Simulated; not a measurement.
# Optical response of a layer of CdCl2 (model structure), part 2 of 2

Aim: how much light one layer of CdCl2 (model structure) absorbs, and at which energies. The structure is a model built here, which may or may not match a known phase.

DFT, PBE, plane-wave PAW, default files, scalar-relativistic, independent-particle optical response without local fields.

So far. Step 3 (Ground state and bands): There is a gap, 3.90 eV on the path, so no carriers' term is needed.

**4. Spectrum**

With the density converged, the vertical transitions are summed over the zone.

This step: DFT, PBE, plane-wave PAW, default files, scalar-relativistic, independent-particle optical response without local fields.

input.yaml

```yaml
crystal:
  lattice:
    - [3.9042552544, -3.1e-09, 0.0]
    - [1.9521276299, 3.3811842316, 0.0]
    - [0.0, 0.0, 17.87]
  atoms:
    - { symbol: Cd, position: [0.6666666667, 0.6666666667, 0.5] }
    - { symbol: Cl, position: [0.0, 0.0, 0.580401794] }
    - { symbol: Cl, position: [0.3333333333, 0.3333333333, 0.419598206] }
kpoints:
  mp_grid: { grid: [8, 8, 1] }
scf:
  occupations: { method: fixed }
hamiltonian:
  xc: pbe
  pseudopotentials: { kind: paw }
output:
  optics:
    e_range: [0, 20]
    de: 0.05
    sigma: 0.05
    nscf_kmesh: { grid: [15, 15, 1] }
    bands: { spectra_wanted_up_to: 20 }
```

Launch:

```console
$ dft run input.yaml --threads 4 --pin off --max-ram 8192MiB --backend cpu --events-out ev --progress --plain --runs-dir out
```

Numbers of over 12 decimals in the logs are rounded to 6 here.

What it wrote:

```text
[...]
Crystal: 3 atoms, lattice volume = 235.902 Å³
Basis set: ecut = 420 eV, 4655 PW (Γ)
Bands: 21, of which v1, the nominal top of the filled ones, is band 17 counted from 1 (16 counted from 0)
Symmetry: 12 space group operations
[...]
k-points: 10 of 64
[...]
SCF iter   1: F=—  HF=-10416.763496 eV  |F-HF|=—  |Δ(HF+E_count)|=         —  Δρ=3.64e-4  dr2=2.70e-4  ethr=1.77e-3  ⟨swp⟩=5.4  Hψ=1002  notcnv=0  defer=18
[...]
SCF iter   9: F=-10416.763181 eV  HF=-10416.763181 eV  |F-HF|=1.09e-11  |Δ(HF+E_count)|=  8.00e-11  Δρ=3.72e-8  dr2=7.17e-12  ethr=1.00e-12  ⟨swp⟩=9.8  Hψ=1104  notcnv=0
SCF 1 converged in 9 iterations: F = -10416.763181 eV  dr2 = 7.17e-12
[...]
output.optics: what the bands over the 78 summed would add to eps1, eps2 and the energy-loss function is held between a lower and an upper bound (7 Lanczos steps). eps1, eps2 and their loss function (loss_summed_bands) are given on every row as the summed bands alone make them. Along an axis, on a row where the two bounds hold the loss function to about 1 % of the greater of itself and 0.5 % of |1/eps|, its cell (loss_completed) is given, with the completed eps1 and eps2 that it is formed of (a cell that is left empty reads nan in the table and null in the record). The two bounds hold it so along every axis on all 401 rows up to 20.000 eV. [rest of the remark cut]
SCF converged after 9 iterations
Free energy (F): -10416.763181 eV
[...]
Internal energy: -10416.763181 eV  (E = F + TS)
E sigma→0 (E₀):  -10416.763181 eV
Fermi energy:    -4.319117 eV
[...]
--- Band table (eV; the first three rows and the last of 10) ---
  k-point 0: bands = [... 13 lower, -4.8279, -4.8279, -4.3191, -4.3191, -0.4168, 1.9271, 3.4266, 3.5287]
  k-point 1: bands = [... 13 lower, -4.9465, -4.7861, -4.5999, -4.3285, -0.0447, 2.3906, 3.4941, 3.7090]
  k-point 2: bands = [... 13 lower, -5.2322, -5.1134, -4.6283, -4.3428, 0.5163, 2.8377, 3.8697, 4.2356]
  k-point 9: bands = [... 13 lower, -6.1042, -5.7057, -4.5881, -4.4716, 0.9303, 3.9673, 4.5029, 5.3431]
```

It took 17 s on 4 threads of Intel Xeon Platinum 8375C at 2.90GHz (Ice Lake), shared host; peak memory 1.3 GiB.

Read-outs, printed or worked out from the files:

* static polarisability along x: 1.373 Å
* onset (0.5 % absorbance, or the direct gap if higher): 4.354 eV
* strongest absorbance peak: 7.201 eV
* peak absorbance: 27.55 %
* least direct gap on the mesh: 3.902 eV
* bands summed: 78
* spectra valid up to: 25.86 eV
* program's estimate of the k-sum error in Im epsilon: 0.03 %
* electrons in the f-sum: 17.23

The absorbance of the free sheet, E ∥ x or y has structure finer than the step of the table below, so its rows give means over 1 eV, whole bins alone (the curve runs from 0 to 20 eV). Peaks (eV: height): 6.1: 14.8, 7.2: 27.6, 9.8: 15.7, 11.1: 16.0, 13.1: 9.89, 15.6: 7.96.

The absorbance of the free sheet, E ∥ x or y by photon energy; means over each step:

| photon energy (eV) | absorbance of the free sheet, E ∥ x or y (%) |
| --- | --- |
| 3 | 0 |
| 4 | 0.368 |
| 5 | 3.17 |
| 6 | 7.74 |
| 7 | 11.2 |
| 8 | 5.30 |
| 9 | 7.72 |
| 10 | 11.3 |
| 11 | 10.6 |
| 12 | 6.23 |
| 13 | 7.51 |
| 14 | 5.05 |
| 15 | 5.67 |
| 16 | 6.22 |
| 17 | 3.89 |
| 18 | 4.17 |
| 19 | 3.94 |

The Im polarisability per area, E ∥ x or y has structure finer than the step of the table below, so its rows give means over 0.5 eV, whole bins alone (the curve runs from 0 to 20 eV). Peaks (eV: height): 6.10: 4.51, 7.20: 8.62, 9.80: 3.01, 11.05: 2.73.

Im polarisability per area, E ∥ x or y against photon energy; means over each step:

photon energy (eV), Im polarisability per area, E ∥ x or y (Å) and a bar:
```
      3.5       0.00 
      4.0       0.03 
      4.5       0.78 #######
      5.0       1.08 ##########
      5.5       0.96 #########
      6.0       2.63 ########################
      6.5       2.28 ####################
      7.0       3.35 ##############################
      7.5       2.30 #####################
      8.0       1.07 ##########
      8.5       0.99 #########
      9.0       1.41 #############
      9.5       1.92 #################
     10.0       2.13 ###################
     10.5       1.79 ################
     11.0       1.85 #################
     11.5       1.22 ###########
     12.0       0.79 #######
     12.5       0.88 ########
     13.0       1.05 #########
     13.5       0.70 ######
     14.0       0.63 ######
     14.5       0.69 ######
     15.0       0.58 #####
     15.5       0.71 ######
     16.0       0.65 ######
     16.5       0.46 ####
     17.0       0.38 ###
     17.5       0.33 ###
     18.0       0.41 ####
     18.5       0.36 ###
     19.0       0.35 ###
     19.5       0.28 ##
```

Table of Re polarisability per area, E ∥ x or y by photon energy:

photon energy (eV), Re polarisability per area, E ∥ x or y (Å) and a bar from the least value:
```
      0.0       1.37 ##################
      0.5       1.38 ##################
      1.0       1.40 ##################
      1.5       1.43 ##################
      2.0       1.48 ##################
      2.5       1.55 ###################
      3.0       1.66 ####################
      3.5       1.83 #####################
      4.0       2.18 #######################
      4.5       2.68 ##########################
      5.0       2.15 #######################
      5.5       2.45 #########################
      6.0       3.24 ##############################
      6.5       1.00 ###############
      7.0       2.44 #########################
      7.5      -1.27 
      8.0      -0.18 #######
      8.5       0.65 #############
      9.0       0.54 ############
      9.5       0.49 ############
     10.0      -0.21 #######
     10.5      -0.44 ######
     11.0       0.56 ############
     11.5      -1.07 #
     12.0      -0.43 ######
     12.5      -0.41 ######
     13.0      -0.22 #######
     13.5      -0.89 ###
     14.0      -0.53 #####
     14.5      -0.32 ######
     15.0      -0.47 #####
     15.5      -0.21 #######
     16.0      -0.62 ####
     16.5      -0.59 #####
     17.0      -0.51 #####
     17.5      -0.38 ######
     18.0      -0.35 ######
     18.5      -0.39 ######
     19.0      -0.32 ######
     19.5      -0.39 ######
     20.0      -0.34 ######
```

**5. Static response with local fields**

A static field by perturbation theory: the induced potential is included, and the Born charges come with it.

This step: DFT, PBE, plane-wave PAW, default files, scalar-relativistic, static field response by perturbation theory with local fields.

input.yaml, the sections that differ from step 4:

```yaml
crystal:
  lattice:
    - [3.9042552544, -3.1e-09, 0.0]
    - [1.9521276299, 3.3811842316, 0.0]
    - [0.0, 0.0, 17.87]
  atoms:
    - { symbol: Cd, position: [0.6666666667, 0.6666666667, 0.5] }
    - { symbol: Cl, position: [0.0, 0.0, 0.580401794] }
    - { symbol: Cl, position: [0.3333333333, 0.3333333333, 0.419598206] }
  periodic: [true, true, false]
dielectric: {}
# kpoints, scf, hamiltonian: as in step 4
# output: removed
```

What it wrote:

```text
[...]
Warning: crystal.symmetry: narrowed to the stabiliser of the run's FFT grids — unitary ops 12 → 6. A dielectric: run reduces its k-points by its symmetry operations and, unless it solves one direction alone, fills in the field directions that it does not solve by them, which is exact only for operations that map its FFT grids onto themselves: under any other, a row that it fills in would bear another direction's share of the grids' error, or an atom's Born charges a like atom's. Excluded: 6 operations. The run can therefore solve more perturbations, solve them on more k-points, or both, and cost more. [rest of the remark cut]
[...]
Crystal: 3 atoms, lattice volume = 390.052 Å³
Basis set: ecut = 420 eV, 7719 PW (Γ), exchange–correlation on 54×54×400 points (8 copies of the dense FFT grid, shifted against one another)
Bands: 21, of which v1, the nominal top of the filled ones, is band 17 counted from 1 (16 counted from 0)
Symmetry: 12 space group operations
k-points: 21 of 64 (irreducible under 2 space group operations, time reversal used)
[...]
SCF iter   1: F=—  HF=-10416.761441 eV  |F-HF|=—  |Δ(HF+E_count)|=         —  Δρ=2.75e-4  dr2=2.23e-4  ethr=1.77e-3  ⟨swp⟩=7.6  Hψ=2373  notcnv=0  defer=40
[...]
SCF iter  10: F=-10416.763167 eV  HF=-10416.763167 eV  |F-HF|=2.91e-11  |Δ(HF+E_count)|=  1.82e-10  Δρ=1.68e-8  dr2=1.49e-12  ethr=1.00e-12  ⟨swp⟩=21.6  Hψ=2999  notcnv=0
SCF 1 converged in 10 iterations: F = -10416.763167 eV  dr2 = 1.49e-12
[...]
DFPT response loops at Γ: preconditioner auto → none (the input reference at scf.mixing.eps_inf says where Resta's filter doesn't serve); β = 0.50; Broyden in place of MSR1
SCF converged after 10 iterations
Free energy (F): -10416.763167 eV
[...]
Internal energy: -10416.763167 eV  (E = F + TS)
E sigma→0 (E₀):  -10416.763167 eV
Fermi energy:    -8.046557 eV
[...]
--- Band table (eV; the first three rows and the last of 21) ---
  k-point 0: bands = [... 13 lower, -8.5553, -8.5553, -8.0466, -8.0466, -4.1442, -1.8007 (-1.8007°), -0.2745, -0.2297]
  k-point 1: bands = [... 13 lower, -8.6739, -8.5135, -8.3273, -8.0559, -3.7722, -1.3374 (-1.3374°), -0.1915, -0.0869]
  k-point 2: bands = [... 13 lower, -8.9597, -8.8408, -8.3557, -8.0703, -3.2111, -0.8900 (-0.8900°), 0.1508, 0.4631]
  k-point 20: bands = [... 13 lower, -9.7570, -9.1750, -8.3912, -8.1450, -2.8370, 0.2211, 0.4003, 1.4879]
  ° read free of the cell's end (the report's vacuum.weakly_bound_levels)
--- Dielectric response (ions clamped): 2 representative field directions + reference, on 21 of 64 k-points (Σ response iterations 17) ---
  ε∞ (high-frequency dielectric tensor):
        1.525053    -0.000000    -0.000000
       -0.000000     1.525053    -0.000000
        0.000000     0.000000     1.133586
  α∞ (the layer's polarisability for a field applied outside it; Å, Gaussian; ε∞ is over the cell's 29.547 Å):
        1.234549    -0.000000    -0.000000
       -0.000000     1.234549    -0.000000
        0.000000     0.000000     0.314098
  Born effective charges Z* (e; rows j = field, columns β = displacement):
    site 0:
         2.68367   -0.00000    0.00000
        -0.00000    2.68367   -0.00000
         0.00000   -0.00000    0.51829
    site 1:
        -1.34184    0.00000   -0.00000
         0.00000   -1.34184    0.00000
        -0.00000    0.00000   -0.25914
    site 2:
        -1.34184    0.00000    0.00000
         0.00000   -1.34184    0.00000
        -0.00000    0.00000   -0.25914
  Z* charge neutrality: 3.045e-5 e pre-enforcement
  k-mesh period / interband length: 31.2 Å / 1.43 Å = 21.82 at k = (0.0000, 0.0000, 0.0000), direct gap 3.902 eV — 14 or more, which is no proof of convergence; an axis of the mesh has one division: compare the results on two meshes, or along an axis of vacuum in a longer cell
```

It took 17 s on 4 threads; peak memory 1.1 GiB; 63 s of CPU time.

Read-outs, printed or worked out from the files:

```
static polarisability along x : 1.234 Å
```

Polarisability per area with local fields (Å):

```
1.23 0.00 0.00
0.00 1.23 0.00
0.00 0.00 0.31
```

Diagonal elements. Born, by row:

| atom | Z*xx (e) | Z*yy (e) | Z*zz (e) |
| --- | --- | --- | --- |
| Cd1 | 2.684 | 2.684 | 0.518 |
| Cl2 | -1.342 | -1.342 | -0.259 |
| Cl3 | -1.342 | -1.342 | -0.259 |

The principal values of the polarisability per area with local fields are 0.31, 1.23 and 1.23 Å.

**6. Outcome**

```json
{
  "gap on the path": "3.90 eV",
  "least direct gap on the path": "3.90 eV",
  "static polarisability along x": "1.37 Å",
  "onset (0.5 % absorbance, or the direct gap if higher)": "4.35 eV",
  "strongest absorbance peak": "7.20 eV",
  "peak absorbance": "27.6 %",
  "static polarisability along x (static response with local fields)": "1.23 Å"
}
```

In words: At this level (PBE, independent particles) the CdCl2 sheet has a static in-plane polarisability of 1.37 Å (1.23 Å with local fields) and absorbs 0.0 % of green light at normal incidence. The gap on the path is direct, 3.90 eV. The absorbance passes 0.5 % only at 4.35 eV, 0.45 eV above the least direct gap: the lowest transitions are weak or forbidden for this polarisation, or few states take part. In the base run the highest peak of the absorbance is 27.6 % of normally incident light, at 7.20 eV (E ∥ x, up to 20 eV). With local fields and the functional's kernel the static response is 1.23 against 1.37 for independent particles (-10 %). In the base spectrum excitons and phonon-assisted transitions are missing, and so are local fields; PBE gaps are as a rule too small, which pulls the onset down and the polarisability up. In the base run ε includes the program's bounded estimate of what the bands above those summed add. In the base run the cell is 17.9 Å high, and the in-plane polarisability is (ε − 1) times that height over 4π; a run in another cell uses its own height.

[Logs are printed without paths, hosts, clocks, repeated set-up lines and the standing remarks that a program may print on its own settings, such as how far it seeks lower states.]

[Hosts, paths, dates, database ids (printed as entryN), source tags and the programs' standing remarks are cut or masked in the printed files.]
